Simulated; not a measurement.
# In_Mg (−1) in a 54-atom cell of MgO (Fm-3m)

How does the lattice of MgO (Fm-3m) respond to In_Mg at charge −1, and which states lie at the filling edge? The model is a cell of 54 host atoms with 1 Mg taken out and 1 In put in.

Calculated with an electronic-structure code; plane-wave PAW DFT, r2SCAN; relaxation and single points of a defect supercell at fixed charge in a uniform background.

## Step 1: Set-up

The cell holds 54 atoms: 26 Mg, 27 O and 1 In. Its edges and angles: a = 8.925 Å, b = 8.925 Å, c = 8.925 Å, α = 60.0°, β = 60.0°, γ = 60.0°. It derives from MgO (space group Fm-3m). Nearest the centre at fractional (0.667, 0.667, 0.333): In51 at 0.00 Å, O28 at 2.10 Å, O44 at 2.10 Å, O32 at 2.10 Å, O34 at 2.10 Å, O46 at 2.10 Å, O50 at 2.10 Å, Mg9 at 2.98 Å. The cell carries charge −1.

The host's dielectric constants go in as inputs: 3.24 for the electrons alone, 10.37 with the ions, from a response run on this crystal (DFPT, PBEsol) at that run's own cell.

The cell's shortest repeat is 8.9 Å.

## Step 2: Geometry, r2SCAN

Random displacements of about 0.05 Å break the site symmetry at the start, so that the relaxation can reach a distorted minimum if there is one. Forces are taken at one point at (¼, ¼, ¼). The cell holds 1 electron more than the neutral one, with a uniform background that keeps it neutral on the whole.

Input file qm1.relax/input.yaml:

```yaml
crystal:
  lattice:
    - [0.0, 6.31124291, 6.31124291]
    - [6.31124291, 0.0, 6.31124291]
    - [6.31124291, 6.31124291, 0.0]
  atoms:
    - { symbol: Mg, position: [0.0, 0.0, 0.0] }
    - { symbol: O, position: [0.16666667, 0.16666667, 0.16666667] }
    - { symbol: Mg, position: [0.0, 0.0, 0.33333333] }
    - { symbol: O, position: [0.16666667, 0.16666667, 0.5] }
    - { symbol: Mg, position: [0.0, 0.0, 0.66666667] }
    - { symbol: O, position: [0.16666667, 0.16666667, 0.83333333] }
    - { symbol: Mg, position: [0.0, 0.33333333, 0.0] }
    - { symbol: O, position: [0.16666667, 0.5, 0.16666667] }
    - { symbol: Mg, position: [0.0, 0.33333333, 0.33333333] }
    - { symbol: O, position: [0.16666667, 0.5, 0.5] }
    - { symbol: Mg, position: [0.0, 0.33333333, 0.66666667] }
    - { symbol: O, position: [0.16666667, 0.5, 0.83333333] }
    - { symbol: Mg, position: [0.0, 0.66666667, 0.0] }
    - { symbol: O, position: [0.16666667, 0.83333333, 0.16666667] }
    - { symbol: Mg, position: [0.0, 0.66666667, 0.33333333] }
    - { symbol: O, position: [0.16666667, 0.83333333, 0.5] }
    - { symbol: Mg, position: [0.0, 0.66666667, 0.66666667] }
    - { symbol: O, position: [0.16666667, 0.83333333, 0.83333333] }
    - { symbol: Mg, position: [0.33333333, 0.0, 0.0] }
    - { symbol: O, position: [0.5, 0.16666667, 0.16666667] }
    - { symbol: Mg, position: [0.33333333, 0.0, 0.33333333] }
    - { symbol: O, position: [0.5, 0.16666667, 0.5] }
    - { symbol: Mg, position: [0.33333333, 0.0, 0.66666667] }
    - { symbol: O, position: [0.5, 0.16666667, 0.83333333] }
    - { symbol: Mg, position: [0.33333333, 0.33333333, 0.0] }
    - { symbol: O, position: [0.5, 0.5, 0.16666667] }
    - { symbol: Mg, position: [0.33333333, 0.33333333, 0.33333333] }
    - { symbol: O, position: [0.5, 0.5, 0.5] }
    - { symbol: Mg, position: [0.33333333, 0.33333333, 0.66666667] }
    - { symbol: O, position: [0.5, 0.5, 0.83333333] }
    - { symbol: Mg, position: [0.33333333, 0.66666667, 0.0] }
    - { symbol: O, position: [0.5, 0.83333333, 0.16666667] }
    - { symbol: Mg, position: [0.33333333, 0.66666667, 0.33333333] }
    - { symbol: O, position: [0.5, 0.83333333, 0.5] }
    - { symbol: Mg, position: [0.33333333, 0.66666667, 0.66666667] }
    - { symbol: O, position: [0.5, 0.83333333, 0.83333333] }
    - { symbol: Mg, position: [0.66666667, 0.0, 0.0] }
    - { symbol: O, position: [0.83333333, 0.16666667, 0.16666667] }
    - { symbol: Mg, position: [0.66666667, 0.0, 0.33333333] }
    - { symbol: O, position: [0.83333333, 0.16666667, 0.5] }
    - { symbol: Mg, position: [0.66666667, 0.0, 0.66666667] }
    - { symbol: O, position: [0.83333333, 0.16666667, 0.83333333] }
    - { symbol: Mg, position: [0.66666667, 0.33333333, 0.0] }
    - { symbol: O, position: [0.83333333, 0.5, 0.16666667] }
    - { symbol: Mg, position: [0.66666667, 0.33333333, 0.33333333] }
    - { symbol: O, position: [0.83333333, 0.5, 0.5] }
    - { symbol: Mg, position: [0.66666667, 0.33333333, 0.66666667] }
    - { symbol: O, position: [0.83333333, 0.5, 0.83333333] }
    - { symbol: Mg, position: [0.66666667, 0.66666667, 0.0] }
    - { symbol: O, position: [0.83333333, 0.83333333, 0.16666667] }
    - { symbol: In, position: [0.66666667, 0.66666667, 0.33333333] }
    - { symbol: O, position: [0.83333333, 0.83333333, 0.5] }
    - { symbol: Mg, position: [0.66666667, 0.66666667, 0.66666667] }
    - { symbol: O, position: [0.83333333, 0.83333333, 0.83333333] }
  host:
    repeats: [3, 3, 3]
    atoms:
      - { symbol: Mg, position: [0.0, 0.0, 0.0] }
      - { symbol: O, position: [0.5, 0.5, 0.5] }
total_charge: -1
basis:
  ecutwfc: 500
  xc_grid: 2
hamiltonian:
  xc: r2scan
  pseudopotentials: { kind: paw, paw: { folder: soft_1 } }
kpoints:
  mp_grid: { grid: [1, 1, 1], shift: [0.25, 0.25, 0.25] }
scf:
  occupations: { method: fixed }
  max_iter: 60
output:
  forces: true
  charged_corrections:
    epsilon: 3.24
    static_epsilon: 10.37
    defect_position: [0.666667, 0.666667, 0.333333]
relax:
  f_tol: 0.02
  max_steps: 80
  random_displacement: { amplitude: 0.05, seed: 8893 }
checkpoint:
  write: "../qm1.relax.run"
  compress: false
  write_wavefunctions: true
  write_every: 100000
```

On the command line:

```sh
$ dft run input.yaml --threads 4 --pin off --max-ram 7536MiB --backend cpu --events-out ev --progress --plain --runs-dir out
```

Numbers of over 12 decimals in the logs are rounded to 6 here.

Output:

```text
[... repeated set-up lines and file paths are left out, and long positions are rounded to six places ...]
Engine: dft, aarch64-unknown-linux-gnu
Pseudopotentials: kind: paw
Pseudopotential: Mg, paw, valence charge 10, recommended cutoff 500 eV (meta_gga), soft_1/Mg.paw
Pseudopotential: O, paw, valence charge 6, recommended cutoff 500 eV (meta_gga), soft_1/O.paw
Pseudopotential: In, paw, valence charge 13, recommended cutoff 500 eV (meta_gga), soft_1/In.paw
Functional definition: r2SCAN
  parameter k0 = 0.174
  parameter k1 = 0.065
  parameter a1 = 4.9479
  exchange = r2scan_x(k0 = k0, k1 = k1, a1 = a1)
  correlation = r2scan_c
Crystal: 54 atoms, lattice volume = 502.776 Å³
Basis set: ecut = 500 eV, 12675 PW (Γ), exchange–correlation on 144×144×144 points (8 copies of the dense FFT grid, shifted against one another)
Bands: 272, of which v1, the nominal top of the filled ones, is band 218 counted from 1 (217 counted from 0)
Symmetry: 1 space group operations
k-points: 1
Non-local potential: Mg, projectors of the file, l = 0: 3, l = 1: 2, l = 2: 1
Non-local potential: O, projectors of the file, l = 0: 2, l = 1: 2, l = 2: 1
Non-local potential: In, projectors of the file, l = 0: 2, l = 1: 2, l = 2: 2, l = 3: 1
PAW form: soft (Blöchl's): semilocal exchange-correlation on the pseudo side does not see the compensation charge
PAW frozen core: Mg, regenerated for the run's functional (the file was generated under x = pbe(κ = 0.804, μ = 0.219515), c = pbe(β = 0.066725))
PAW frozen core: O, regenerated for the run's functional (the file was generated under x = pbe(κ = 0.804, μ = 0.219515), c = pbe(β = 0.066725))
PAW frozen core: In, regenerated for the run's functional (the file was generated under x = pbe(κ = 0.804, μ = 0.219515), c = pbe(β = 0.066725))
PAW one-centre angular grid: Mg, 302 points (default); XC on 224 Gauss nodes
PAW one-centre angular grid: O, 302 points (default); XC on 160 Gauss nodes
PAW one-centre angular grid: In, 590 points (default); XC on 160 Gauss nodes
Initial density: superposition of atomic densities (chi_scale 0.1, normalization cell, long waves kept (reshape's long-wave potential 0.05 eV rms))
Initial wavefunctions: pseudopotential atomic-orbital guess
Functional: x = r2scan, c = r2scan; τ floored in thin density (d = 2e-4 eV/Å³)
SCF iter   1: F=—  HF=-71107.164221 eV  |F-HF|=—  |Δ(HF+E_count)|=         —  Δρ=7.31e-2  dr2=1.46e1  dr2_τ=1.99e0  ethr=3.10e-3  ⟨swp⟩=5.0  Hψ=786  notcnv=0  defer=49
preconditioner: auto → Resta (q_TF=auto, 2.664 Å⁻¹)  ε∞=3.1  [insulator: Δε(μ)=2.019 eV  Ē_g=17.373 eV  n_scr=168 (ndim 8)  ℏωp=25.0 eV  f_vac=0.000  ε∞_Penn≈3.1]
SCF iter   2: F=—  HF=-71114.289485 eV  |F-HF|=—  |Δ(HF+E_count)|=    7.13e0  Δρ=3.76e-2  dr2=4.35e0  dr2_τ=2.26e-1  ethr=3.10e-3  ⟨swp⟩=2.0  Hψ=491  notcnv=0  defer=46
SCF iter   3: F=—  HF=-71117.536866 eV  |F-HF|=—  |Δ(HF+E_count)|=    3.25e0  Δρ=9.38e-3  dr2=2.24e-1  dr2_τ=3.40e-2  ethr=9.98e-4  ⟨swp⟩=2.0  Hψ=419  notcnv=0  defer=50
SCF iter   4: F=—  HF=-71117.700494 eV  |F-HF|=—  |Δ(HF+E_count)|=   1.64e-1  Δρ=3.26e-3  dr2=4.59e-2  dr2_τ=5.88e-3  ethr=5.13e-5  ⟨swp⟩=2.0  Hψ=407  notcnv=0  defer=52
SCF iter   5: F=—  HF=-71117.697673 eV  |F-HF|=—  |Δ(HF+E_count)|=   2.82e-3  Δρ=7.70e-4  dr2=1.54e-3  dr2_τ=1.54e-4  ethr=1.05e-5  ⟨swp⟩=3.0  Hψ=343  notcnv=0  defer=52
SCF iter   6: F=—  HF=-71117.700497 eV  |F-HF|=—  |Δ(HF+E_count)|=   2.82e-3  Δρ=3.06e-4  dr2=3.36e-4  dr2_τ=4.15e-5  ethr=3.53e-7  ⟨swp⟩=2.0  Hψ=342  notcnv=0  defer=52
SCF iter   7: F=-71117.700523 eV  HF=-71117.700515 eV  |F-HF|=8.08e-6  |Δ(HF+E_count)|=   1.81e-5  Δρ=5.51e-5  dr2=7.58e-6  dr2_τ=1.11e-6  ethr=2.29e-9  ⟨swp⟩=3.0  Hψ=946  notcnv=0
SCF 1 converged in 7 iterations: F = -71117.700523 eV  dr2 = 7.58e-6
  greatest PAW one-centre occupation: 1.000 electrons in one spin orbital (limit 2), on the Mg atom at site 32 (counted from 0), in its partial waves of l = 0
relax step   1: F+E_penalty+E_count = -71117.70052309 eV  Δ(F+E_penalty+E_count) = +0.000e0 eV  max|allowed force component| = 2.727e0 eV/Å  Δτ_max = 0.0000 Å  (7 SCF iters, dr2 threshold 1.00e-5 eV, accepted)
[... the SCF cycles and remarks between the steps are left out from here to the last step ...]
relax step   2: F+E_penalty+E_count = -71118.99160597 eV  Δ(F+E_penalty+E_count) = -1.291e0 eV  max|allowed force component| = 1.724e0 eV/Å  Δτ_max = 0.0938 Å  (6 SCF iters, dr2 threshold 1.00e-4 eV, accepted)
relax step   3: F+E_penalty+E_count = -71119.87071211 eV  Δ(F+E_penalty+E_count) = -8.791e-1 eV  max|allowed force component| = 1.065e0 eV/Å  Δτ_max = 0.1501 Å  (6 SCF iters, dr2 threshold 1.00e-4 eV, accepted)
relax step   4: F+E_penalty+E_count = -71119.96790814 eV  Δ(F+E_penalty+E_count) = -9.720e-2 eV  max|allowed force component| = 2.374e-2 eV/Å  Δτ_max = 0.0410 Å  (5 SCF iters, dr2 threshold 1.00e-4 eV, accepted)
relax step   5: F+E_penalty+E_count = -71119.96790988 eV  Δ(F+E_penalty+E_count) = -1.738e-6 eV  max|allowed force component| = 2.387e-2 eV/Å  Δτ_max = 0.0000 Å  (4 SCF iters, accepted)
SCF iter   1: F=—  HF=-71119.967828 eV  |F-HF|=—  |Δ(HF+E_count)|=         —  Δρ=3.25e-4  dr2=5.95e-4  dr2_τ=2.81e-3  ethr=8.11e-7  ⟨swp⟩=5.0  Hψ=489  notcnv=0  defer=52
SCF iter   2: F=—  HF=-71119.967763 eV  |F-HF|=—  |Δ(HF+E_count)|=   6.50e-5  Δρ=1.47e-4  dr2=7.86e-5  dr2_τ=9.26e-6  ethr=1.36e-7  ⟨swp⟩=2.0  Hψ=392  notcnv=0  defer=52
SCF iter   3: F=—  HF=-71119.968339 eV  |F-HF|=—  |Δ(HF+E_count)|=   5.76e-4  Δρ=6.51e-5  dr2=1.80e-5  dr2_τ=1.73e-6  ethr=1.80e-8  ⟨swp⟩=2.0  Hψ=326  notcnv=0  defer=45
SCF iter   4: F=—  HF=-71119.968342 eV  |F-HF|=—  |Δ(HF+E_count)|=   3.27e-6  Δρ=1.51e-5  dr2=8.14e-7  dr2_τ=1.27e-7  ethr=4.12e-9  ⟨swp⟩=2.0  Hψ=420  notcnv=0  defer=45
SCF iter   5: F=—  HF=-71119.968343 eV  |F-HF|=—  |Δ(HF+E_count)|=   2.70e-7  Δρ=5.77e-6  dr2=1.09e-7  dr2_τ=9.56e-9  ethr=2.29e-11  ⟨swp⟩=4.0  Hψ=826  notcnv=0
SCF iter   6: F=-71119.968343 eV  HF=-71119.968343 eV  |F-HF|=1.19e-8  |Δ(HF+E_count)|=   5.14e-8  Δρ=2.28e-6  dr2=1.84e-8  dr2_τ=2.53e-9  ethr=2.29e-11  ⟨swp⟩=4.0  Hψ=717  notcnv=0
SCF 6 converged in 6 iterations: F = -71119.968343 eV  dr2 = 1.84e-8
relax step   6: F+E_penalty+E_count = -71119.96834267 eV  Δ(F+E_penalty+E_count) = -4.328e-4 eV  max|allowed force component| = 5.436e-3 eV/Å  Δτ_max = 0.0037 Å  (6 SCF iters, accepted)
NSCF: frozen V_eff on 1 k-points
the band table was solved once a step of the walk had ended and its energy, with any forces and stress, was formed, with the checks that follow a solve (1146 applications of the Hamiltonian). They found nothing against the state; [...]
iter 1 solved again at ethr=4.25e-12 eV; its pass at ethr=3.10e-3 eV (dr2=1.85e-8 eV) is discarded
SCF iter   1: F=—  HF=-71119.968343 eV  |F-HF|=—  |Δ(HF+E_count)|=         —  Δρ=2.28e-6  dr2=1.84e-8  dr2_τ=2.53e-9  ethr=4.25e-12  ⟨swp⟩=1.0  Hψ=755  notcnv=0
SCF iter   2: F=-71119.968343 eV  HF=-71119.968343 eV  |F-HF|=5.09e-10  |Δ(HF+E_count)|=   2.79e-9  Δρ=5.16e-7  dr2=1.05e-9  dr2_τ=4.51e-10  ethr=4.23e-12  ⟨swp⟩=3.0  Hψ=608  notcnv=0
SCF 7 converged in 2 iterations: F = -71119.968343 eV  dr2 = 1.05e-9
NSCF: frozen V_eff on 1 k-points
the band table was solved once a step of the walk had ended and its energy, with any forces and stress, was formed, with the checks that follow a solve (792 applications of the Hamiltonian). They found nothing against the state; [...]
SCF converged after 2 iterations
Free energy (F): -71119.968343 eV
Harris-Foulkes:  -71119.968343 eV  (|F-HF|=5.09e-10)
Internal energy: -71119.968343 eV  (E = F + TS)
E sigma→0 (E₀):  -71119.968343 eV
Fermi energy:    12.619160 eV
--- Per-component energies (eV) ---
  E_band       = -7992.812947
  E_kinetic    = 6784.394747
  E_local      = -44898.986257  (includes V_loc(G=0)·N_el)
  E_nonlocal   = 6798.139796
  E_hartree    = 14998.985385
  E_xc         = -2788.847679
  E_vxc        = -3921.373397  (∫ρ·V_xc dr)
  E_paw        = -16595.293249  (= ΣΔE_a)
  E_vpaw       = -3003.188143  (= ΣTr[D̂ρ^β])
  E_aug_tail   = 0.007407  (compensation charges beyond the density's cutoff)
  E_vtau       = 250.222139  (kinetic-family band-sum trace: ∫τ·v_τ [+ j·A + Jᵃ·Aᵃ] dr)
  E_ewald      = -35417.790222
  E_core_change = -0.578271  (= ΣΔE_core)
  E_smearing   = -0.000000  (= −TS)
  E_closure    = -0.000000  (closes the sum)
  E_deformation_potential = -18.682484  (in the stress; not in F)
  Σ components = -71119.968343   (vs F -71119.968343, Δ=0.00e0)
--- Forces (eV/Å), atoms counted from 1 ---
  atom   1  Mg    -0.00060412     0.00159395     0.00106732
  atom   2  O      0.00229790     0.00157524    -0.00019659
  [... 25 atoms left out ...]
  atom  28  O      0.00022792     0.00093347    -0.00506523
  [... 3 atoms left out ...]
  atom  32  O      0.00179408    -0.00391727     0.00167346
  [... 1 atom left out ...]
  atom  34  O      0.00381829    -0.00044345     0.00035817
  atom  35  Mg    -0.00053857    -0.00077906    -0.00112206
  [... 8 atoms left out ...]
  atom  44  O     -0.00461674     0.00106779    -0.00006549
  [... 1 atom left out ...]
  atom  46  O     -0.00013838     0.00357398     0.00002257
  atom  47  Mg    -0.00018382    -0.00219835     0.00100029
  [... 2 atoms left out ...]
  atom  50  O      0.00113862    -0.00102900     0.00348493
  atom  51  In     0.00058891    -0.00062247     0.00012499
  [... 1 atom left out ...]
  atom  53  Mg    -0.00087677    -0.00042154     0.00069692
  [... 1 atom left out ...]
  max |Σ_I F_I| component: 2.03e-2 eV/Å
--- Charged-cell corrections in eV (Makov–Payne, q = -1.000 e, ε = 10.370) ---
  F (periodic)     = -71119.968343  (uncorrected; the corrections below are reported, never added to it)
  E_corr1          = +0.252188  (monopole, q²α_M/2εL)
  F Makov-Payne    = -71119.716155  (F + E_corr1; no measured alignment; for a localised charge, not one spread in a band: unchecked)
  no potential alignment in this run, which stands beside a crystal: run the host's input off dft write-host-input, and read the two finished runs by dft place-levels (neither reads a slab, a wire or a sheet, whose cell leaves a vacuum)
--- Band table (eV) ---
  k-point 0: bands = ["-67.0183", "-67.0175", "-67.0161", "-67.0156", [... 264 left out ...] "21.5662", "21.6958", "21.8781", "21.8805"]
--- Relaxed structure (6 steps of the walk, 6 accepted, 0 SCFs on fresh bases) ---
  F+E_penalty+E_count = -71119.96834267 eV   max|allowed force component| = 5.436e-3 eV/Å
  atoms:
    - { symbol: Mg, position: [0.003063, 0.003484, -0.003129] }
    - { symbol: O, position: [0.166712, 0.167099, 0.166411] }
    [... 25 atoms left out ...]
    - { symbol: O, position: [0.483320, 0.483716, 0.516498] }
    [... 3 atoms left out ...]
    - { symbol: O, position: [0.483304, 0.850488, 0.149702] }
    [... 1 atom left out ...]
    - { symbol: O, position: [0.483326, 0.850574, 0.516608] }
    - { symbol: Mg, position: [0.332090, 0.667154, 0.667794] }
    [... 8 atoms left out ...]
    - { symbol: O, position: [0.850116, 0.483699, 0.149701] }
    [... 1 atom left out ...]
    - { symbol: O, position: [0.850197, 0.483700, 0.516610] }
    - { symbol: Mg, position: [0.666756, 0.332459, 0.667827] }
    [... 2 atoms left out ...]
    - { symbol: O, position: [0.850229, 0.850580, 0.149712] }
    - { symbol: In, position: [0.666769, 0.667117, 0.333150] }
    [... 1 atom left out ...]
    - { symbol: Mg, position: [0.666730, 0.667122, 0.667790] }
    [... 1 atom left out ...]
```

The job ended after 59 s (4 threads of Arm Neoverse V2, shared host; peak memory 1.5 GiB).

Relaxation path:

| step | energy less that of the first step (eV) | largest force component (eV/Å) |
| --- | --- | --- |
| 1 | 0.0000 | 2.7272 |
| 2 | -1.2911 | 1.7238 |
| 3 | -2.1702 | 1.0654 |
| 4 | -2.2674 | 0.0237 |
| 5 | -2.2674 | 0.0239 |
| 6 | -2.2678 | 0.0054 |

The atoms that moved most (Å, from the sites as typed, ahead of the random displacement, the mean shift of all atoms taken out):

| atom | dx | dy | dz | length |
| --- | --- | --- | --- | --- |
| O50 | 0.000 | 0.000 | 0.212 | 0.212 |
| O46 | 0.000 | 0.212 | 0.000 | 0.212 |
| O34 | 0.212 | 0.000 | 0.000 | 0.212 |
| O32 | -0.001 | -0.212 | -0.001 | 0.212 |
| O44 | -0.212 | 0.000 | 0.000 | 0.212 |
| O28 | 0.000 | 0.000 | -0.212 | 0.212 |
| Mg11 | 0.000 | 0.038 | 0.000 | 0.038 |
| Mg1 | 0.000 | 0.000 | 0.038 | 0.038 |

The largest force component ends at 0.0054 eV/Å, within the tolerance of 0.02 eV/Å. The energy fell by 2.27 eV, counted from the randomly displaced start.

Neighbours of In51 at the end:

| atom | distance (Å) |
| --- | --- |
| O28 | 2.315 |
| O44 | 2.315 |
| O46 | 2.316 |
| O32 | 2.316 |
| O34 | 2.316 |
| O50 | 2.316 |
| Mg39 | 2.987 |
| Mg15 | 2.987 |
| Mg53 | 2.987 |
| Mg45 | 2.987 |
| Mg13 | 2.987 |
| Mg49 | 2.987 |
| Mg9 | 2.987 |
| Mg35 | 2.987 |
| Mg33 | 2.987 |
| Mg47 | 2.987 |

(Continued in part 2 of 2.)

[Logs are printed without paths, hosts, clocks, repeated set-up lines and the standing remarks that a program may print on its own settings, such as how far it seeks lower states.]

[Hosts, paths, dates, database ids (printed as entryN), source tags and the programs' standing remarks are cut or masked in the printed files.]

[A defect's name tells the site on which it was built; relaxed atoms can leave that site.]

[For some hosts the program warned that the k-mesh of the response run may be too coarse for force constants and the static dielectric constant; such warnings are not shown here.]
